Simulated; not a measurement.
Entries from a set of simulations; values are calculated unless marked as measured.

```cif
data_bazrs3
_symmetry_space_group_name_H-M 'Pnma'
_symmetry_Int_Tables_number 62
_cell_length_a 7.0463
_cell_length_b 9.9753
_cell_length_c 7.0625
_cell_angle_alpha 90.000
_cell_angle_beta 90.000
_cell_angle_gamma 90.000
_cell_volume 496.42
loop_
_atom_site_label
_atom_site_type_symbol
_atom_site_symmetry_multiplicity
_atom_site_Wyckoff_symbol
_atom_site_fract_x
_atom_site_fract_y
_atom_site_fract_z
_atom_site_occupancy
Ba1 Ba 4 c 0.04634 0.25000 0.00819 1
Zr1 Zr 4 b 0.00000 0.00000 0.50000 1
S1 S 4 c 0.99431 0.25000 0.56682 1
S2 S 8 d 0.21033 0.96534 0.78869 1
_calc_subject 'BaZrS3 (Pnma): spin-orbit coupling beyond the local functionals'
_calc_method 'DFT, HSE06 with spin-orbit coupling, plane waves, PAW (and 1 further level or step)'
_calc_program 'unnamed code'
_calc_settings_of_one_run 'cutoff 420 eV, 2×2×2 k-mesh, default PAW, PAW set soft 2'
_calc_cost '2 runs, 6.5 min in all on 1 × NVIDIA H100 80GB HBM3 (shared by 6 runs) with 3 threads of AMD EPYC 7R13 (Zen 3), shared host (the runs of this entry)'
_calc_notes 'The program’s warnings: device shed. Geometry: measured lattice cell, ions relaxed with PBE; the structure entry is the Materials Project’s. The lattice is static and excitons are left out.'
_calc_hse06 '1.77 eV'
_calc_hse06_soc '1.73 eV'
```

[Paths, hosts, dates, memory and timing lines, banners, echoed tables and standing remarks are left out of the program output.]

[Logs are printed without paths, hosts, clocks, repeated set-up lines and the standing remarks that a program may print on its own settings, such as how far it seeks lower states.]

[Runs of the session that timed out or met a known fault of the program may be left out.]

[Cells called generated may have been cut or substituted from an entry of the Crystallography Open Database or the Materials Project.]

[Hosts, paths, dates, database ids (printed as entryN), source tags and the programs' standing remarks are cut or masked in the printed files.]
